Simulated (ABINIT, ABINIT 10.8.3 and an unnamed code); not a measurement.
## PbI2 (P-3m1): Bethe-Salpeter spectra with ABINIT

Wanted: excitons and ε₂ of PbI2 (P-3m1), with cost.

Calculated with ABINIT 10.8.3 and the unnamed code; PBE and many-body steps on it, plane waves.

**1. Set-up**

The structure is trigonal, space group P-3m1 (No. 164). The conventional cell has a = 4.555 Å, b = 4.555 Å, c = 6.977 Å, α = 90.00°, β = 90.00°, γ = 120.00°. Nearest to Pb lie 6 I at 3.21 Å. Nearest to I lie 3 Pb at 3.21 Å. Farther neighbours and most contacts between anions are not listed.

As a file:

```cif
data_structure
_symmetry_space_group_name_H-M 'P 1'
_symmetry_Int_Tables_number 1
_cell_length_a 4.5550
_cell_length_b 4.5550
_cell_length_c 6.9770
_cell_angle_alpha 90.000
_cell_angle_beta 90.000
_cell_angle_gamma 120.000
_cell_volume 125.36
loop_
_atom_site_label
_atom_site_type_symbol
_atom_site_fract_x
_atom_site_fract_y
_atom_site_fract_z
_atom_site_occupancy
Pb1 Pb 0.00000 0.00000 0.00000 1
I2 I 0.33333 0.66667 0.26500 1
I3 I 0.66667 0.33333 0.73500 1
```

The cell and positions come from the Crystallography Open Database and are kept as given unless a step says otherwise. Spin-orbit coupling is left out unless a step names it.

**2. Empty states on the mesh, 3×3×2 mesh, 81 bands**

This step: ABINIT 10.8.3; DFT, PBE, plane waves, norm-conserving pseudopotentials.

The sums over transitions need many empty states on a uniform mesh; this step solves for them.

Contents of run.abi:

```
acell 3*1.0 Angstrom
rprim 
  4.554999999978 0.000000000005 0.000000000000
  -2.277499999993 3.944745714217 0.000000000000
  0.000000000000 0.000000000000 6.977000000000
ntypat 2
znucl 82 53
natom 3
typat 1 2 2
xred 
  0.000000000000 0.000000000000 0.000000000000
  0.333333333333 0.666666666667 0.265000000000
  0.666666666667 0.333333333333 0.735000000000
pp_dirpath "pseudos"
pseudos "Pb.upf, I.upf"
ecut 31
ngkpt 3 3 2
nshiftk 1
shiftk 0 0 0
kptopt 1
chksymbreak 0
iscf -2
irdden 1
istwfk *1
nband 81
nbdbuf 6
tolwfr 1e-09
nstep 60
prtvol 0
indata_prefix "in"
outdata_prefix "out"
tmpdata_prefix "tmp"
```

Launch:

```
OMP_NUM_THREADS=1 mpirun -n 4 abinit run.abi > log
```

Numbers of over 12 decimals in the logs are rounded to 6 here.

The program printed:

```text
.Version 10.8.3 of ABINIT. v10.8.2 released Aug 2026.

 Symmetries : space group P-3 m 1 (#164); Bravais hP (primitive hexag.)
[... echo of the input left out ...]
== DATASET  1 ==================================================================
-   mpi_nproc: 4, omp_nthreads: 1 (-1 if OMP is not activated)

--- !DatasetInfo
iteration_state: {dtset: 1, }
dimensions: {natom: 3, nkpt: 6, mband: 81, nsppol: 1, nspinor: 1, nspden: 1, mpw: 7018, }
cutoff_energies: {ecut:  31.0, pawecutdg:  -1.0, }
[...]
1.16214    1.16214    1.17753    1.17753    1.19231    1.21600    1.21600    1.21845
   1.21845    1.22122    1.22696    1.25035    1.27142    1.27142    1.29899    1.29913
   1.31014
 prteigrs : prtvol=0 or 1, do not print more k-points.

== END DATASET(S) ==============================================================
================================================================================

 -outvars: echo values of variables after computation  --------
            nband          81
             nkpt           6
          spgroup         164
 [... the other variables as echoed above ...]

 Calculation completed.
```

Elapsed: 58 s, on 4 MPI ranks of Arm Neoverse N1, shared host; peak memory 0.35 GiB.

This step gave:

```
gap                                                           : 2.221 eV
k of the valence top                                          : 0, 0, 0.5
k of the conduction bottom                                    : 0, 0, 0.5
least direct gap                                              : 2.221 eV
k points computed                                             : 6
lowest point of the top converged band, above the valence top : 32.09 eV
```

On this mesh the gap is 2.221 eV.

The density comes from a self-consistent run that is not shown.

**3. Screening, 3×3×2 mesh, 75 bands, screening to 98 eV**

The RPA dielectric matrix is built and inverted for each q.

This step: RPA screening on PBE, plane waves, norm-conserving pseudopotentials.

run.abi: that of step 2 with these lines changed.

```diff
@@ -21,10 +21,11 @@
 chksymbreak 0
-iscf -2
-irdden 1
 istwfk *1
-nband 81
-nbdbuf 6
-tolwfr 1e-09
-nstep 60
-prtvol 0
+occopt 1
+irdwfk 1
+optdriver 3
+nband 75
+ecuteps 3.6
+inclvkb 2
+awtr 1
+symchi 1
 indata_prefix "in"
```

The program printed:

```text
.Version 10.8.3 of ABINIT. v10.8.2 released Aug 2026.

 Symmetries : space group P-3 m 1 (#164); Bravais hP (primitive hexag.)
[... echo of the input left out ...]
== DATASET  1 ==================================================================
-   mpi_nproc: 4, omp_nthreads: 1 (-1 if OMP is not activated)

--- !DatasetInfo
iteration_state: {dtset: 1, }
dimensions: {natom: 3, nkpt: 6, mband: 75, nsppol: 1, nspinor: 1, nspden: 1, mpw: 7018, }
cutoff_energies: {ecut:  31.0, pawecutdg:  -1.0, }
[...]
--------------------------------------------------------------------------------
[... chi0 elements left out ...]
 For q-point:  0.000010 0.000020 0.000030
  dielectric constant =   6.1236
  dielectric constant without local fields =   7.6518

  Average fulfillment of the sum rule on Im[epsilon] for q-point    1 :     69.67  [%]
[... wings left out ...]
  q-point number  2        q = ( 0.333333, 0.000000, 0.000000) [r.l.u.]
--------------------------------------------------------------------------------
[... chi0 elements left out ...]
  Average fulfillment of the sum rule on Im[epsilon] for q-point    2 :     79.37  [%]

 [... 4 further q-points ...]
```

It took 27 s on 4 MPI ranks; peak memory 0.76 GiB.

This step gave:

| Item | Value |
| --- | --- |
| ε∞ with local fields, on this mesh, along the program's q direction | 6.124 |
| the same without local fields | 7.652 |
| plasma frequency | 17.55 eV |
| plane waves in the screening matrix | 287 |

Local fields lower ε∞ by 20 %. On a Γ-centred mesh this coarse the value itself is usually too large, while a short band sum pulls it down.

**4. Self-energy, 3×3×2 mesh, 75 bands, screening to 98 eV**

The self-energy is evaluated for the states that the input lists, and the levels follow from it, in one-shot runs by the linearised quasiparticle equation.

This step: G0W0 on PBE, plane waves, norm-conserving pseudopotentials.

run.abi: that of step 3 with these lines changed.

```diff
@@ -24,8 +24,17 @@
 irdwfk 1
-optdriver 3
+optdriver 4
 nband 75
+gwcalctyp 0
+ecutsigx 31
+symsigma 1
+nkptgw 2
+kptgw 
+  0.0000000000 0.0000000000 0.5000000000
+  0.0000000000 0.0000000000 0.0000000000
+bdgw 
+  12 17
+  12 17
 ecuteps 3.6
-inclvkb 2
-awtr 1
-symchi 1
+irdscr 1
+ppmodel 1
 indata_prefix "in"
```

The program printed:

```text
.Version 10.8.3 of ABINIT. v10.8.2 released Aug 2026.

 Symmetries : space group P-3 m 1 (#164); Bravais hP (primitive hexag.)
[... echo of the input left out ...]
== DATASET  1 ==================================================================
-   mpi_nproc: 4, omp_nthreads: 1 (-1 if OMP is not activated)

--- !DatasetInfo
iteration_state: {dtset: 1, }
dimensions: {natom: 3, nkpt: 6, mband: 75, nsppol: 1, nspinor: 1, nspden: 1, mpw: 7018, }
cutoff_energies: {ecut:  31.0, pawecutdg:  -1.0, }
[...]
Band     E0 <VxcDFT>   SigX SigC(E0)      Z dSigC/dE  Sig(E)    E-E0       E
[...]
16   4.664 -10.191  -7.064  -2.542   0.804  -0.244  -9.721   0.470   5.134
       17   4.664 -10.191  -7.064  -2.542   0.804  -0.244  -9.721   0.470   5.134

== END DATASET(S) ==============================================================
================================================================================

 -outvars: echo values of variables after computation  --------
           etotal      0.0000000000E+00
            nband          75
             nkpt           6
          spgroup         164
 [... the other variables as echoed above ...]

 Calculation completed.
```

Run time: 15 s. Hardware: 4 MPI ranks; peak memory 0.71 GiB; 58 s of CPU time.

Numbers from this step:

```
G0W0 gap on the points computed              : 2.729 eV
starting gap on the mesh                     : 2.221 eV
k of the valence top                         : 0, 0, 0.5
k of the conduction bottom                   : 0, 0, 0.5
least direct G0W0 gap on the computed points : 2.729 eV
```

The gap on the mesh goes from 2.22 eV to 2.73 eV, a correction of +0.51 eV.

The gap opens by 0.508 eV; the next steps shift the empty bands rigidly by 0.508 eV.

**5. Excitons**

Optical absorption needs the electron-hole interaction, solved here in a basis of vertical transitions on the mesh.

This step: Bethe-Salpeter equation on PBE with a scissors shift, plane waves, norm-conserving pseudopotentials.

run.abi: that of step 4 with these lines changed.

```diff
@@ -24,17 +24,17 @@
 irdwfk 1
-optdriver 4
-nband 75
-gwcalctyp 0
-ecutsigx 31
-symsigma 1
-nkptgw 2
-kptgw 
-  0.0000000000 0.0000000000 0.5000000000
-  0.0000000000 0.0000000000 0.0000000000
-bdgw 
-  12 17
-  12 17
+optdriver 99
+bs_calctype 1
+mbpt_sciss 0.508 eV
+bs_loband 9
+nband 20
+bs_exchange_term 1
+bs_coulomb_term 11
+bs_coupling 0
+bs_algorithm 1
+bs_freq_mesh 0 9 0.05 eV
+zcut 0.15 eV
 ecuteps 3.6
+ecutwfn 15.5
+inclvkb 2
 irdscr 1
-ppmodel 1
 indata_prefix "in"
```

The program printed:

```text
.Version 10.8.3 of ABINIT. v10.8.2 released Aug 2026.

 Symmetries : space group P-3 m 1 (#164); Bravais hP (primitive hexag.)
[... echo of the input left out ...]
== DATASET  1 ==================================================================
-   mpi_nproc: 4, omp_nthreads: 1 (-1 if OMP is not activated)

--- !DatasetInfo
iteration_state: {dtset: 1, }
dimensions: {natom: 3, nkpt: 6, mband: 20, nsppol: 1, nspinor: 1, nspden: 1, mpw: 2484, }
cutoff_energies: {ecut:  15.5, pawecutdg:  -1.0, }
electrons: {nelect:   2.80000000E+01, charge:   0.00000000E+00, occopt:   1.00000000E+00, tsmear:   1.00000000E-02, }

 Exciton: Calculation of dielectric properties by solving the Bethe-Salpeter equation
 in frequency domain and reciprocal space on a transitions basis set.
 Based on a program developed by L. Reining, V. Olevano, F. Sottile,
 S. Albrecht, and G. Onida. Incorporated in ABINIT by M. Giantomassi.

.Using double precision arithmetic ; gwpc =  8

[... cell and pseudopotentials left out ...]
--------------------------------------------------------------------------------

 ==== K-mesh for the wavefunctions ====
 Number of points in the irreducible wedge :     6
[... list of points left out ...]
 Together with 12 symmetry operations and time-reversal symmetry
 yields    18 points in the full Brillouin Zone.

 ==== Q-mesh for the screening function ====
 Number of points in the irreducible wedge :     6
[... list of points left out ...]
 Together with 12 symmetry operations and time-reversal symmetry
 yields    18 points in the full Brillouin Zone.

 vcoul_init : cutoff-mode = AUXILIARY_FUNCTION
 q-points for optical limit:   1
     1)      0.000010    0.000020    0.000030
 setmesh: FFT mesh size selected  =    20x   20x   36
          total number of points  =        14400

 ==== Fundamental parameters for the solution of the Bethe-Salpeter equation: ====
 Algorithm: Direct diagonalization.
 Dimension of the v, W matrices,  npweps  = 287
 Cutoff for the wavefunctions,    npwwfn  = 2453
 Number of k-points in the IBZ,   nkibz   = 6
 Highest empty band included,     nband   = 20
 === Spin UP ===
 Number of resonant transitions          648
 Lowest occupied state                   9
 Highest occupied state                  14
 Lowest unoccupied state                 15
 Highest unoccupied state                20
 Minimum frequency [eV]           Emin    =   0.00
 Maximum frequency [eV]           Emax    =   9.00
 Frequency step [eV]              dE      =   0.05
 Lorentzian broadening [eV]       eta     =   0.15
 RPA L0 with KS energies and KS wavefunctions
 Scissors operator energy [eV] =          0.51
 Local fields effects (v term) included
 Excitonic effects (W term) included
 Full W_GG' included
 W is read from an external SCR file
 Resonant-only calculation (Hermitian case)

 Calculating epsilon_Macro(q-->0,w), along the following directions:
 q = (  1.186419  0.000000  0.000000) [r.l.u.]
 q = (  0.000000  1.186419  0.000000) [r.l.u.]
 q = (  0.000000  0.000000  2.098397) [r.l.u.]
 q = (  1.369958 -0.684979  0.000000) [r.l.u.]
 q = (  0.000000  1.186419  0.000000) [r.l.u.]
 q = (  0.000000  0.000000  2.098397) [r.l.u.]
 Number of electrons calculated from density =   27.9889; Expected =   28.0000
 average of density, n =  0.033084
 r_s =    1.9324
 omega_plasma =   17.5453 [eV]

. Writing resonant excitonic Hamiltonian on file out_BSR; file size=   0.00 [Gb].
 Direct diagonalization of the resonant excitonic Hamiltonian, Matrix size= 648
. Using LAPACK sequential version.
 Excitonic eigenvalues in eV up to n=   32
   2.30318   2.93430   2.93714   3.16888   3.17128   3.22412   3.24259   3.24529
   3.25817   3.26124   3.28908   3.31465   3.31745   3.31797   3.45139   3.45638
   3.49522   3.49649   3.50231   3.50254   3.57706   3.58284   3.59659   3.65646
   3.65915   3.70871   3.71591   3.72152   3.73466   3.85407   3.85801   3.87038

 First excitonic eigenvalue=    2.30 [eV]
 Last  excitonic eigenvalue=   11.91 [eV]

 GW  direct gap       2.73  0.00 [eV]
 EXC direct gap       2.30  0.00 [eV]
 EXC binding energy   0.43  0.00 [eV]

 Excitonic eigenvalues up to the GW energy gap [eV]
  1 (  2.30  0.00)

 Macroscopic dielectric function:
 omega [eV] <KS_RPA_nlf>  <GW_RPA_nlf>  <BSE>
   0.0000   6.9279   0.0000   6.2810   0.0000   6.9282   0.0000
   0.0500   6.9289   0.0056   6.2816   0.0038   6.9292   0.0062
   0.1000   6.9317   0.0112   6.2835   0.0076   6.9323   0.0125
   0.1500   6.9363   0.0169   6.2867   0.0115   6.9375   0.0188
   0.2000   6.9429   0.0226   6.2911   0.0153   6.9447   0.0251
   0.2500   6.9513   0.0284   6.2969   0.0192   6.9541   0.0315
   0.3000   6.9616   0.0342   6.3039   0.0232   6.9656   0.0380
   0.3500   6.9739   0.0401   6.3122   0.0271   6.9792   0.0446
   0.4000   6.9882   0.0461   6.3219   0.0311   6.9950   0.0513
   0.4500   7.0044   0.0522   6.3329   0.0352   7.0131   0.0581

 Writing KS-RPA macroscopic dielectric function without local fields to file: out_RPA_NLF_MDF
 Writing GW-RPA macroscopic dielectric function without local fields to file: out_GW_NLF_MDF
 Writing EXC Macroscopic dielectric function to file: out_EXC_MDF

== END DATASET(S) ==============================================================
================================================================================

 -outvars: echo values of variables after computation  --------
           etotal      0.0000000000E+00
            nband          20
             nkpt           6
          spgroup         164
 [... the other variables as echoed above ...]

 Calculation completed.
```

Run time: 24 s. Hardware: 4 MPI ranks; peak memory 0.4 GiB; 95 s of CPU time.

This step gave:

* direct gap of the transition levels: 2.729 eV
* transitions in the window: 648
* first strong exciton (over a fiftieth of the strongest listed): 2.303 eV
* lowest state: 2.303 eV
* binding of the lowest state below the direct gap: 0.4258 eV
* Coulomb term of one mesh cell: 0.5091 eV

The binding is 0.84 times the screened Coulomb term of one mesh cell (0.51 eV), so it is not shown settled.

The lowest state lies at 2.303 eV, 0.426 eV under the direct gap.

Lines within 3 meV are set at the lowest of them, and the highest group, which the list may cut short, is left out. Lines of the exciton spectrum (strongest = 100):

```
position (eV)  lines merged  oscillator strength, relative
        2.303             1                            3.7
        2.934             2                            100
        3.169             2                             36
        3.224             1                            0.0
        3.243             2                            2.1
        3.258             1                            0.2
        3.261             1                            0.3
        3.289             1                            0.0
        3.315             3                             20
        3.451             1                             56
```

The ε₂ has structure finer than the step of the table below, so its rows give means over 0.25 eV, whole bins alone (the curve runs from 0 to 9 eV). Peaks (eV: height): BSE 2.950: 13.8, 3.450: 18.5, 7.900: 7.00; no electron-hole interaction 4.150: 14.3, 4.650: 16.7, 8.200: 6.63; Kohn-Sham, no shift 3.600: 14.3, 4.150: 16.6, 7.650: 6.63.

Mean over the three Cartesian directions of q; broadening 0.15 eV; transition window only. Limits: finite bands, cutoff and mesh; exchange with frozen shells missing; no spin-orbit coupling; coarse k mesh; exciton not shown settled in the k mesh. Table of ε₂ by photon energy; means over each step:

```
photon energy (eV)     BSE  no electron-hole interaction  Kohn-Sham, no shift
              0.25  0.0316                        0.0193               0.0284
              0.50  0.0653                        0.0394               0.0586
              0.75   0.104                        0.0613               0.0925
              1.00   0.151                        0.0863                0.133
              1.25   0.212                         0.116                0.185
              1.50   0.299                         0.153                0.258
              1.75   0.435                         0.202                0.377
              2.00   0.698                         0.272                0.657
              2.25    1.31                         0.386                 1.13
              2.50    2.21                         0.654                 1.34
              2.75    6.41                          1.14                 2.89
              3.00    12.5                          1.33                 7.46
              3.25    13.2                          2.80                 10.5
              3.50    16.4                          7.31                 12.4
              3.75    10.6                          10.5                 12.4
              4.00    9.97                          12.2                 15.5
              4.25    6.98                          12.5                 16.4
              4.50    5.68                          15.4                 13.2
              4.75    4.98                          16.4                 8.08
              5.00    4.35                          13.4                 6.70
              5.25    3.24                          8.24                 7.51
              5.50    2.55                          6.69                 3.80
              5.75    2.81                          7.53                 2.15
              6.00    1.87                          3.93                 1.96
              6.25    2.00                          2.17                 1.38
              6.50    2.45                          1.98                 1.13
              6.75    3.73                          1.40                 1.03
              7.00    2.91                          1.13                 1.61
              7.25    4.39                          1.03                 3.14
              7.50    4.45                          1.58                 4.93
              7.75    5.88                          3.08                 5.84
              8.00    6.02                          4.87                 3.16
              8.25    3.91                          5.90                 2.43
              8.50    4.10                          3.23                 3.25
              8.75    3.31                          2.42                 2.19
```

(Continued in part 2 of 3.)

[Paths, hosts, dates, memory and timing lines, banners, echoed tables and standing remarks are left out of the program output.]

[Logs are printed without paths, hosts, clocks, repeated set-up lines and the standing remarks that a program may print on its own settings, such as how far it seeks lower states.]

[Runs of the session that timed out or met a known fault of the program may be left out.]

[Hosts, paths, dates, database ids (printed as entryN), source tags and the programs' standing remarks are cut or masked in the printed files.]

[G0W0 gaps are taken among the corrected bands and points alone; a level outside them can change the order at an edge.]

[Where the unnamed code stands beside ABINIT at settings called matched, ABINIT's density can come from a denser mesh and the files from another edition; pairs whose starting gaps differed by over 0.03 eV were left out, so agreement reads better than it is.]
